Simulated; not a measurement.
## LiVS2: parallel and opposed starts

Does LiVS2 prefer parallel or opposed moments?

Program: an electronic-structure code. Level of theory: PBE with U = 3.2 eV on V d; plane-wave spin-polarised DFT, collinear, PAW, self-consistent single point; PAW set soft_1. Results are calculated unless marked as measured.

## Step 1: Starting point

The structure is trigonal, space group P-3m1 (No. 164). The conventional cell has a = 3.380 Å, b = 3.380 Å, c = 6.138 Å, α = 90.00°, β = 90.00°, γ = 120.00°. Nearest to Li lie 6 S at 2.54 Å. Nearest to V lie 6 S at 2.43 Å. Nearest to S lie 3 V at 2.43 Å and 3 Li at 2.54 Å. Farther neighbours and most contacts between anions are not listed.

Structure file:

```cif
data_structure
_symmetry_space_group_name_H-M 'P-3m1'
_symmetry_Int_Tables_number 164
_cell_length_a 3.3803
_cell_length_b 3.3803
_cell_length_c 6.1381
_cell_angle_alpha 90.000
_cell_angle_beta 90.000
_cell_angle_gamma 120.000
_cell_volume 60.74
loop_
_atom_site_label
_atom_site_type_symbol
_atom_site_symmetry_multiplicity
_atom_site_Wyckoff_symbol
_atom_site_fract_x
_atom_site_fract_y
_atom_site_fract_z
_atom_site_occupancy
Li1 Li 1 b 0.00000 0.00000 0.50000 1
V1 V 1 a 0.00000 0.00000 0.00000 1
S1 S 2 d 0.33333 0.66667 0.23500 1
```

## Step 2: Order 1, typed as ferro +

The first start has every moment pointing the same way.

The input, input.yaml:

```yaml
crystal:
  lattice:
    - [3.3803, 0.0, 0.0]
    - [-1.69015, 2.9274256724, 0.0]
    - [0.0, 0.0, 6.1381]
  atoms:
    - { symbol: Li, position: [0.0, 0.0, 0.5] }
    - { symbol: V, position: [0.0, 0.0, 0.0], spin: 2.0 }
    - { symbol: S, position: [0.3333333333, 0.6666666667, 0.235] }
    - { symbol: S, position: [0.6666666667, 0.3333333333, 0.765] }
magnetization:
  spin_polarized: true
kpoints:
  mp_grid: { grid: [8, 8, 4] }
hamiltonian:
  xc: pbe
  hubbard:
    sites: [{ species: V, l: d, u_eff: 3.2 }]
    projectors: ortho-atomic
  pseudopotentials: { kind: paw, paw: { folder: soft_1 } }
scf:
  occupations: { method: fermi_dirac, width: 0.05 }
checkpoint:
  write: ground.run
  compress: false
  write_wavefunctions: false
  write_every: 100000
```

Launch:

```sh
dft run input.yaml --threads 4 --pin off --max-ram 8192MiB --backend cpu --events-out ev --progress --plain --runs-dir out
```

Numbers of over 12 decimals in the logs are rounded to 6 here.

Output:

```text
Engine: dft, x86_64-unknown-linux-gnu
Pseudopotentials: kind: paw
Pseudopotential: Li, paw, valence charge 3, recommended cutoff 420 eV (normal), soft_1/Li.paw
Pseudopotential: V, paw, valence charge 13, recommended cutoff 420 eV (normal), soft_1/V.paw
Pseudopotential: S, paw, valence charge 6, recommended cutoff 420 eV (normal), soft_1/S.paw
Functional definition: PBE
  parameter kappa = 0.804
  parameter beta = 0.066725
  exchange = pbe_x(kappa = kappa, mu = beta*pi^2/3)
  correlation = pbe_c(beta = beta)
Crystal: 4 atoms, lattice volume = 60.740 Å³
Basis set: ecut = 420 eV, 1185 PW (Γ)
Bands: 19, of which v1, the nominal top of the filled ones, is band 14 counted from 1 (13 counted from 0)
Symmetry: 12 space group operations
Space group: P-3m1 (ITA 164), of the structure as read, at distance tolerance 3.9e-5 Å
Magnetic group: BNS 164.85 (UNI 1315), of the structure as read, at distance tolerance 3.9e-5 Å
k-points: 35 of 256
Non-local potential: Li, projectors of the file, l = 0: 3, l = 1: 2, l = 2: 1
Non-local potential: V, projectors of the file, l = 0: 3, l = 1: 2, l = 2: 3, l = 3: 1
Non-local potential: S, projectors of the file, l = 0: 2, l = 1: 2, l = 2: 1
PAW form: soft (Blöchl's): semilocal exchange-correlation on the pseudo side does not see the compensation charge
PAW one-centre angular grid: Li, 110 points (default); XC on 96 Gauss nodes
PAW one-centre angular grid: V, 590 points (default); XC on 64 Gauss nodes
PAW one-centre angular grid: S, 110 points (default); XC on 64 Gauss nodes
Initial density: superposition of atomic densities (chi_scale 0.1, normalization cell, long waves kept (reshape's long-wave potential 0.01 eV rms))
Starting moments: Σ|m| = 2 μB on 1 of 4 sites
Initial wavefunctions: pseudopotential atomic-orbital guess
Functional: x = pbe(κ = 0.804, μ = 0.219515), c = pbe(β = 0.066725)
SCF iter   1: F=—  HF=-4922.529211 eV  |F-HF|=—  |Δ(HF+E_count)|=         —  Δρ=4.12e-2 (↑4.12e-2 ↓2.52e-2)  dr2=2.42e0  dr2_m=1.97e-1  M=2.017 μB ∫|m|=2.771 μB  β_m=1.00  ethr=3.10e-3  ⟨swp⟩=6.0  Hψ=7021  notcnv=0
preconditioner: auto → Kerker (q_TF=auto, 2.398 Å⁻¹)  [metal: Δε(μ)=0.007 eV  Ē_g=7.889 eV  σ=0.050 eV  W_gap=0.04  n_scr=22 (ndim 8)  ℏωp=20.2 eV  f_vac=0.000  D(μ)=4.25/eV (n_scr^D=36)]
spin=Collinear: Kerker preconditioning applied to the charge; magnetization (m = ρ↑ − ρ↓) channel mixes plain (no charge-response kernel on spin).
SCF iter   2: F=—  HF=-4922.693993 eV  |F-HF|=—  |Δ(HF+E_count)|=   1.65e-1  Δρ=1.34e-2 (↑1.28e-2 ↓1.34e-2)  dr2=3.46e-1  dr2_m=9.54e-3  M=2.000 μB ∫|m|=2.766 μB  β_m=0.30  ethr=3.10e-3  ⟨swp⟩=3.5  Hψ=3008  notcnv=0  defer=35
SCF iter   3: F=—  HF=-4922.787327 eV  |F-HF|=—  |Δ(HF+E_count)|=   9.33e-2  Δρ=9.96e-3 (↑9.96e-3 ↓8.99e-3)  dr2=1.47e-1  dr2_m=1.16e-2  M=2.000 μB ∫|m|=2.725 μB  β_m=0.30  ethr=1.23e-3  ⟨swp⟩=2.0  Hψ=1541  notcnv=0  defer=35
SCF iter   4: F=—  HF=-4922.848524 eV  |F-HF|=—  |Δ(HF+E_count)|=   6.12e-2  Δρ=7.89e-3 (↑7.89e-3 ↓3.87e-3)  dr2=3.18e-2  dr2_m=1.39e-2  M=2.000 μB ∫|m|=2.657 μB  β_m=0.30  ethr=5.25e-4  ⟨swp⟩=2.6  Hψ=2213  notcnv=0  defer=35
SCF iter   5: F=—  HF=-4922.901472 eV  |F-HF|=—  |Δ(HF+E_count)|=   5.29e-2  Δρ=4.86e-3 (↑4.86e-3 ↓3.24e-3)  dr2=4.12e-3  dr2_m=7.75e-3  M=2.000 μB ∫|m|=2.695 μB  β_m=1.00  ethr=1.13e-4  ⟨swp⟩=2.1  Hψ=1745  notcnv=0  defer=35
SCF iter   6: F=—  HF=-4922.949054 eV  |F-HF|=—  |Δ(HF+E_count)|=   4.76e-2  Δρ=4.46e-3 (↑4.46e-3 ↓9.52e-4)  dr2=4.27e-3  dr2_m=2.77e-3  M=2.000 μB ∫|m|=2.669 μB  β_m=0.30  ethr=1.47e-5  ⟨swp⟩=2.0  Hψ=2738  notcnv=0  defer=36
SCF iter   7: F=—  HF=-4922.987920 eV  |F-HF|=—  |Δ(HF+E_count)|=   3.89e-2  Δρ=4.76e-3 (↑4.76e-3 ↓2.22e-3)  dr2=1.84e-2  dr2_m=3.44e-3  M=2.001 μB ∫|m|=2.679 μB  β_m=1.00  ethr=1.47e-5  ⟨swp⟩=2.0  Hψ=2557  notcnv=0  defer=36
SCF iter   8: F=—  HF=-4923.020065 eV  |F-HF|=—  |Δ(HF+E_count)|=   3.21e-2  Δρ=4.77e-3 (↑4.77e-3 ↓1.21e-3)  dr2=5.50e-3  dr2_m=4.69e-3  M=2.000 μB ∫|m|=2.585 μB  β_m=0.30  ethr=1.47e-5  ⟨swp⟩=2.0  Hψ=2615  notcnv=0  defer=36
SCF iter   9: F=—  HF=-4923.059185 eV  |F-HF|=—  |Δ(HF+E_count)|=   3.91e-2  Δρ=6.04e-3 (↑6.04e-3 ↓2.09e-3)  dr2=1.47e-2  dr2_m=8.75e-3  M=2.000 μB ∫|m|=2.519 μB  β_m=0.30  ethr=1.47e-5  ⟨swp⟩=2.4  Hψ=2453  notcnv=0  defer=36
SCF iter  10: F=—  HF=-4923.099491 eV  |F-HF|=—  |Δ(HF+E_count)|=   4.03e-2  Δρ=4.64e-3 (↑4.64e-3 ↓3.31e-3)  dr2=2.79e-3  dr2_m=8.50e-3  M=2.000 μB ∫|m|=2.481 μB  β_m=0.30  ethr=1.47e-5  ⟨swp⟩=2.0  Hψ=2551  notcnv=0  defer=36
[...]
spin-set hold released at iteration 16 (site moments' squared step at or under half its running peak, from the soft ceiling on): the magnetisation degrees of freedom join the quasi-Newton model from the next iteration; the mixer history was flushed
SCF iter  17: F=—  HF=-4923.250727 eV  |F-HF|=—  |Δ(HF+E_count)|=   2.46e-3  Δρ=4.18e-3 (↑4.18e-3 ↓1.08e-3)  dr2=7.50e-3  dr2_m=1.91e-3  M=2.000 μB ∫|m|=2.274 μB  β_m=0.55  ethr=1.62e-6  ⟨swp⟩=2.4  Hψ=2603  notcnv=0  defer=36
SCF iter  18: F=—  HF=-4923.258496 eV  |F-HF|=—  |Δ(HF+E_count)|=   7.77e-3  Δρ=1.89e-3 (↑1.89e-3 ↓5.11e-4)  dr2=1.59e-3  dr2_m=5.43e-4  M=2.000 μB ∫|m|=2.242 μB  β_m=0.63  ethr=1.62e-6  ⟨swp⟩=2.3  Hψ=2690  notcnv=0  defer=36
SCF iter  19: F=—  HF=-4923.260542 eV  |F-HF|=—  |Δ(HF+E_count)|=   2.05e-3  Δρ=4.75e-4 (↑4.75e-4 ↓3.84e-4)  dr2=7.13e-5  dr2_m=6.19e-5  M=2.000 μB ∫|m|=2.221 μB  β_m=0.81  ethr=1.62e-6  ⟨swp⟩=2.0  Hψ=2348  notcnv=0  defer=36
SCF iter  20: F=—  HF=-4923.260739 eV  |F-HF|=—  |Δ(HF+E_count)|=   1.96e-4  Δρ=2.02e-4 (↑2.02e-4 ↓4.00e-5)  dr2=3.81e-5  dr2_m=5.58e-6  M=2.000 μB ∫|m|=2.211 μB  β_m=0.91  ethr=2.55e-7  ⟨swp⟩=2.0  Hψ=2378  notcnv=0  defer=36
SCF iter  21: F=—  HF=-4923.260746 eV  |F-HF|=—  |Δ(HF+E_count)|=   7.42e-6  Δρ=2.28e-5 (↑2.28e-5 ↓1.41e-5)  dr2=4.70e-7  dr2_m=9.38e-8  M=2.000 μB ∫|m|=2.208 μB  β_m=0.95  ethr=1.36e-7  ⟨swp⟩=2.5  Hψ=1980  notcnv=0  defer=36
SCF iter  22: F=-4923.260747 eV  HF=-4923.260747 eV  |F-HF|=2.42e-8  |Δ(HF+E_count)|=   3.79e-7  Δρ=6.22e-6 (↑6.22e-6 ↓5.33e-6)  dr2=8.09e-8  dr2_m=1.12e-9  M=2.000 μB ∫|m|=2.208 μB  ethr=3.57e-10  ⟨swp⟩=1.6  Hψ=4190  notcnv=0
SCF 1 converged in 22 iterations: F = -4923.260747 eV  dr2 = 8.09e-8
  greatest PAW one-centre occupation: 1.000 electrons in one spin orbital (limit 2), on the Li atom at site 0 (counted from 0), in its partial waves of l = 0
Symmetry: 4 space group operations
k-points: 78 of 256
Initial density: read from a saved state, or passed on in memory by an earlier SCF of this step, an earlier step, the calling program or the single point that the run made first
Starting moments: Σ|m| = 2 μB on 1 of 4 sites; this step starts from the density that it was given
Initial wavefunctions: those read from a saved state, or passed on in memory by an earlier step or the calling program
iter 1 solved again at ethr=2.92e-10 eV; its pass at ethr=3.57e-6 eV (dr2=8.17e-8 eV) is discarded
SCF iter   1: F=—  HF=-4923.260747 eV  |F-HF|=—  |Δ(HF+E_count)|=         —  Δρ=6.23e-6 (↑6.23e-6 ↓5.36e-6)  dr2=8.17e-8  dr2_m=1.10e-9  M=2.000 μB ∫|m|=2.208 μB  ethr=2.92e-10  ⟨swp⟩=1.0  Hψ=18580  notcnv=0
preconditioner: auto → Resta (q_TF=auto, 2.398 Å⁻¹)  ε∞=6.7  [insulator: Δε(μ)=0.570 eV  Ē_g=8.494 eV  σ=0.050 eV  W_gap=0.99  n_scr=22 (ndim 8)  ℏωp=20.2 eV  f_vac=0.000  D(μ)=0.00/eV (n_scr^D=0)  ε∞_Penn≈6.7]
spin=Collinear: Resta preconditioning applied to the charge; magnetization (m = ρ↑ − ρ↓) channel mixes plain (no charge-response kernel on spin).
SCF iter   2: F=—  HF=-4923.260747 eV  |F-HF|=—  |Δ(HF+E_count)|=   1.54e-7  Δρ=1.53e-5 (↑1.53e-5 ↓1.06e-5)  dr2=1.93e-7  dr2_m=1.90e-8  M=2.000 μB ∫|m|=2.208 μB  ethr=3.57e-6  ⟨swp⟩=1.0  Hψ=13961  notcnv=0
SCF iter   3: F=-4923.260747 eV  HF=-4923.260747 eV  |F-HF|=2.44e-8  |Δ(HF+E_count)|=   1.38e-7  Δρ=2.48e-6 (↑2.48e-6 ↓1.93e-6)  dr2=3.10e-8  dr2_m=1.09e-9  M=2.000 μB ∫|m|=2.208 μB  ethr=3.57e-10  ⟨swp⟩=1.0  Hψ=7556  notcnv=0
an SCF along what the orbitals of the run's state read of its open shells (or to have them read: on a GPU, or by another smearing), with 8 of the crystal's symmetry operations given up (78 k-points in place of 35), reached no lower state that the run goes on to. This is no proof of a minimum
SCF converged after 22 iterations
Magnetization: 2.0000 μB (15.0000 up, 13.0000 down)
Absolute magnetization: 2.2094 μB (∫|ρ↑−ρ↓|, with the PAW one-centre terms)
Spin contamination: 0.0329 ħ² per cell (⟨S²⟩ above its minimum at these occupations)
Per-site moments (μB) at R_I (Å): [(0.00288517, 1.047996), (1.760051, 1.001065), (-0.039266, 1.001065), (-0.039266, 1.001065)]
Free energy (F): -4923.260747 eV
Harris-Foulkes:  -4923.260747 eV  (|F-HF|=2.42e-8)
Internal energy: -4923.260712 eV  (E = F + TS)
E sigma→0 (E₀):  -4923.260729 eV
Entropy (-TS):   -0.000035 eV (-0.009 meV/atom)
Fermi energy:    8.838776 eV
--- Per-component energies (eV) ---
  E_band       = -300.774885
  E_kinetic    = 527.822883
  E_local      = -2065.923687  (includes V_loc(G=0)·N_el)
  E_nonlocal   = 131.119329
  E_hartree    = 841.377576
  E_xc         = -304.071815
  E_vxc        = -325.396452  (∫ρ·V_xc dr)
  E_hubbard    = 1.971645  (on-site DFT+U / exact-exchange correction)
  E_vhub       = -1.782972  (the Hubbard potential's part of the band-sum identity)
  E_paw        = -2367.279864  (= ΣΔE_a)
  E_vpaw       = -249.362153  (= ΣTr[D̂ρ^β])
  E_aug_tail   = 0.001275  (compensation charges beyond the density's cutoff)
  E_ewald      = -1688.278053
  E_smearing   = -0.000035  (= −TS)
  E_closure    = 0.000000  (closes the sum)
  Σ components = -4923.260747   (vs F -4923.260747, Δ=0.00e0)
Occupation matrices written to <dir>
```

It took 3 s on 4 threads of AMD EPYC 9R45, shared host; peak memory 0.71 GiB; 11 s of CPU time.

Reading the cycles: dr2 is the Hartree energy of the density residual (eV), the measure of convergence; HF is the Harris–Foulkes estimate of the energy, which meets the free energy F at convergence.

Site moment by atom:

| atom | site moment (μB) |
| --- | --- |
| Li1 | 0.00 |
| V2 | 1.76 |
| S3 | -0.04 |
| S4 | -0.04 |

The run ends ferromagnetic, with moments up to 1.76 μB.

## Step 3: Run 2 (antiferro q=(0,1/2,0) +−)

Wavevectors q are in fractions of the reciprocal vectors of the first cell as typed.

Now an order with opposed moments, at the same cutoff and smearing.

To compare like with like, the orbital state of the lowest run so far is carried over.

The cell is doubled to 8 atoms to hold this order.

The input, input.yaml:

```yaml
crystal:
  lattice:
    - [3.3803, 0.0, 0.0]
    - [-3.3803, 5.8548513448, 0.0]
    - [0.0, 0.0, 6.1381]
  atoms:
    - { symbol: Li, position: [0.0, 0.0, 0.5] }
    - { symbol: Li, position: [0.0, 0.5, 0.5] }
    - { symbol: V, position: [0.0, 0.0, 0.0], spin: 2.0 }
    - { symbol: V, position: [0.0, 0.5, 0.0], spin: -2.0 }
    - { symbol: S, position: [0.3333333333, 0.3333333334, 0.235] }
    - { symbol: S, position: [0.3333333333, 0.8333333333, 0.235] }
    - { symbol: S, position: [0.6666666667, 0.1666666666, 0.765] }
    - { symbol: S, position: [0.6666666667, 0.6666666666, 0.765] }
magnetization:
  spin_polarized: true
kpoints:
  mp_grid: { grid: [8, 4, 4] }
hamiltonian:
  xc: pbe
  hubbard:
    occupation_matrices:
      a1_more:
        matrix:
          - [0.1533, 0.0, 0.0, 0.0, 0.0]
          - [0.0, 0.6056, 0.0, 0.0, -0.2965]
          - [0.0, 0.0, 0.6056, -0.2965, 0.0]
          - [0.0, 0.0, -0.2965, 0.7352, 0.0]
          - [0.0, -0.2965, 0.0, 0.0, 0.7352]
      a1_less:
        matrix:
          - [0.0839, 0.0, 0.0, 0.0, 0.0]
          - [0.0, 0.2092, 0.0, 0.0, 0.0913]
          - [0.0, 0.0, 0.2092, 0.0913, 0.0]
          - [0.0, 0.0, 0.0913, 0.121, 0.0]
          - [0.0, 0.0913, 0.0, 0.0, 0.121]
    sites:
      - { site: 2, l: d, u_eff: 3.2, starting_ns: [{ spin: up, occupation_matrix: a1_more }, { spin: down, occupation_matrix: a1_less }] }
      - { site: 3, l: d, u_eff: 3.2, starting_ns: [{ spin: up, occupation_matrix: a1_less }, { spin: down, occupation_matrix: a1_more }] }
    projectors: ortho-atomic
  pseudopotentials: { kind: paw, paw: { folder: soft_1 } }
scf:
  occupations: { method: fermi_dirac, width: 0.05 }
  lower_state_search: "off"
checkpoint:
  write: ground.run
  compress: false
  write_wavefunctions: false
  write_every: 100000
```

Output:

```text
[...]
Crystal: 8 atoms, lattice volume = 121.480 Å³
Basis set: ecut = 420 eV, 2377 PW (Γ)
Bands: 38, of which v1, the nominal top of the filled ones, is band 28 counted from 1 (27 counted from 0)
Symmetry: 4 space group operations
[...]
k-points: 46 of 128
[...]
Starting moments: Σ|m| = 4 μB on 2 of 8 sites
Starting magnetic order: antiferromagnet; a translation exchanges its spin sublattices: spin-degenerate at every k-point
[...]
WARN: the translation (0, 0.5, 0) carries every atom to within crystal.symmetry.tolerance of an atom of its element with the starting moment reversed, but both spin channels are solved: site 4 translated lies 7.07e-11 (fractional; 2.93e-10 Å) from site 5 (counted from 0 in this solve's list of atoms, which can differ from the deck's where the deck declares a space group, asks for a supercell or sets defects), and one [...]
SCF iter   1: F=—  HF=-9846.160878 eV  |F-HF|=—  |Δ(HF+E_count)|=         —  Δρ=3.63e-2 (↑3.63e-2 ↓3.63e-2)  dr2=2.98e0  dr2_m=5.63e-1  M=0.000 μB ∫|m|=4.489 μB  β_m=1.00  ethr=3.10e-3  ⟨swp⟩=7.4  Hψ=16002  notcnv=0  defer=20
[...]
SCF iter  13: F=—  HF=-9846.571612 eV  |F-HF|=—  |Δ(HF+E_count)|=   9.62e-4  Δρ=1.07e-3 (↑1.07e-3 ↓1.07e-3)  dr2=1.38e-3  dr2_m=4.68e-4  M=0.000 μB ∫|m|=4.342 μB  β_m=0.30  ethr=1.14e-7  ⟨swp⟩=2.0  Hψ=5260  notcnv=0  defer=182
[...]
spin-set hold released at iteration 13 (site moments contracting): the magnetisation degrees of freedom join the quasi-Newton model from the next iteration; the mixer history was flushed
SCF iter  14: F=—  HF=-9846.572093 eV  |F-HF|=—  |Δ(HF+E_count)|=   4.81e-4  Δρ=8.83e-4 (↑8.83e-4 ↓8.83e-4)  dr2=7.70e-4  dr2_m=3.41e-4  M=-0.000 μB ∫|m|=4.340 μB  β_m=0.54  ethr=1.14e-7  ⟨swp⟩=2.0  Hψ=5924  notcnv=0  defer=182
[...]
SCF iter  25: F=-9846.582283 eV  HF=-9846.582283 eV  |F-HF|=1.18e-9  |Δ(HF+E_count)|=   1.00e-7  Δρ=1.58e-6 (↑1.49e-6 ↓1.58e-6)  dr2=5.63e-9  dr2_m=1.22e-9  M=0.000 μB ∫|m|=4.346 μB  ethr=4.78e-11  ⟨swp⟩=1.0  Hψ=9629  notcnv=0
SCF 1 converged in 25 iterations: F = -9846.582283 eV  dr2 = 5.63e-9
[...]
SCF converged after 25 iterations
Magnetization: 0.0000 μB (28.0000 up, 28.0000 down)
Absolute magnetization: 4.3427 μB (∫|ρ↑−ρ↓|, with the PAW one-centre terms)
[...]
Per-site moments (μB) at R_I (Å): [(0.000390863, 1.047996), (-0.000390889, 1.047996), (1.698615, 1.001065), (-1.698614, 1.001065), (0.017414, 1.001065), (-0.017415, 1.001065), (-0.017415, 1.001065), (0.017414, 1.001065)]
Free energy (F): -9846.582283 eV
[...]
Internal energy: -9846.582239 eV  (E = F + TS)
E sigma→0 (E₀):  -9846.582261 eV
Entropy (-TS):   -0.000045 eV (-0.006 meV/atom)
Fermi energy:    8.822090 eV
[...]
--- Specified on-site occupations, and those of the state reported ---
  electrons in the specified blocks: 7.1584 specified, 7.1644 found
  site 3 (l=d) ↓: largest change of an orbital's occupation 0.1939; electrons 2.8349 specified, 2.7976 found; spectral distance 0.0229
  site 2 (l=d) ↑: largest change of an orbital's occupation 0.1939; electrons 2.8349 specified, 2.7976 found; spectral distance 0.0229
[...]
Occupation matrices written to <dir>
```

Wall time 4.7 s (4 threads); peak memory 0.73 GiB.

Site moment by atom:

| atom | site moment (μB) |
| --- | --- |
| Li1 | 0.00 |
| Li2 | 0.00 |
| V3 | 1.70 |
| V4 | -1.70 |
| S5 | 0.02 |
| S6 | -0.02 |
| S7 | -0.02 |
| S8 | 0.02 |

The run ends antiferromagnetic, with moments up to 1.70 μB, 7.60 meV an atom below the first run in free energy.

(Part 1 of 2 ends here.)

[Logs and program files are shortened in this print: banners, set-up blocks, solver, clock and traceback lines can be left out without a mark of their own.]

[Logs are printed without paths, hosts, clocks, repeated set-up lines and the standing remarks that a program may print on its own settings, such as how far it seeks lower states.]

[Hosts, paths, dates, database ids (printed as entryN), source tags and the programs' standing remarks are cut or masked in the printed files.]

[Where a cell is said to come from a database of computed structures, the database is the Materials Project.]
